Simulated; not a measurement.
## ZrO2 (Cubic zirconia, Fm-3m): energy less the reference against strain, fitted and tested on a withheld row

The database entry behind the starting cell differs from later determinations by our own check (about 0.5 % short), so it need not match the best structure at ambient conditions.

System: ZrO2 (Cubic zirconia, Fm-3m), 2 O and 1 Zr in the cell. From the study “ZrO2 (Cubic zirconia, Fm-3m): modes against biaxial strain in the (001) plane”.

Method: DFT LDA, scalar-relativistic, plane waves, PAW; PAW set soft_1. Settings shared by all rows: cutoff 420 eV, 8×8×8 k-mesh. The PAW files were made for PBE; the program adapts parts of them to the functional of the run, but their partial waves stay those of PBE, an approximation that was not tested in this session. Only the zone centre was solved, so an instability at another wavevector cannot show here.

Stress is positive in compression; energies are extrapolated to zero smearing, and E0 is that at rest; the axis is the normal of the plane; the edges not held and the atoms are relaxed in each cell.

Computed values, one withheld:

```csv
strain (%),energy less the reference (meV/atom)
-4,73.61
-3,40.61
-2,17.73
-1,4.34
0,0.00
1,4.20
2,16.44
3,?
4,63.35
```

**Question.** Choose a law, fit it, and give the withheld energy less the reference (strain = 3 %).

**Law.** Counted from rest, the energy starts with the square of the strain, and a cubic term holds the first anharmonic part. In symbols, E = c2 x² + c3 x³, x in %, with energy less the reference in meV/atom.

**Fit.** Least squares on 7 rows gives c2 = 4.2785 and c3 = -0.079979.

```csv
strain (%),computed,fit,computed − fit
-4,73.61,73.575,0.035
-3,40.61,40.666,-0.056
-2,17.73,17.754,-0.024
-1,4.34,4.358,-0.018
1,4.20,4.199,0.001
2,16.44,16.474,-0.034
4,63.35,63.337,0.013
```

The cubic term is negative, so stretching costs less than compression of the same size.

**Prediction.** At strain = 3 % the law predicts 36.347 meV/atom. The computed value is 36.33 meV/atom, 0.017 below the prediction. The row lies between fitted rows, so this is an interpolation. The miss is smaller than the rms residual of the fit, 0.031.

Measured cost of this study's runs, whether or not they are used above (LDA, ZrO2, 3 atoms, k-mesh 8×8×8, cutoff 420 eV), all on 4 threads of Intel Xeon at 2.50GHz (Skylake/Cascade Lake), shared host:

| run | runs | wall time |
| --- | --- | --- |
| cell relaxation | 10 | 4.2 to 19 s each |
| DFPT phonons | 9 | 23 s to 2 min each |

[Logs are printed without paths, hosts, clocks, repeated set-up lines and the standing remarks that a program may print on its own settings, such as how far it seeks lower states.]

[Hosts, paths, dates, database ids (printed as entryN), source tags and the programs' standing remarks are cut or masked in the printed files.]
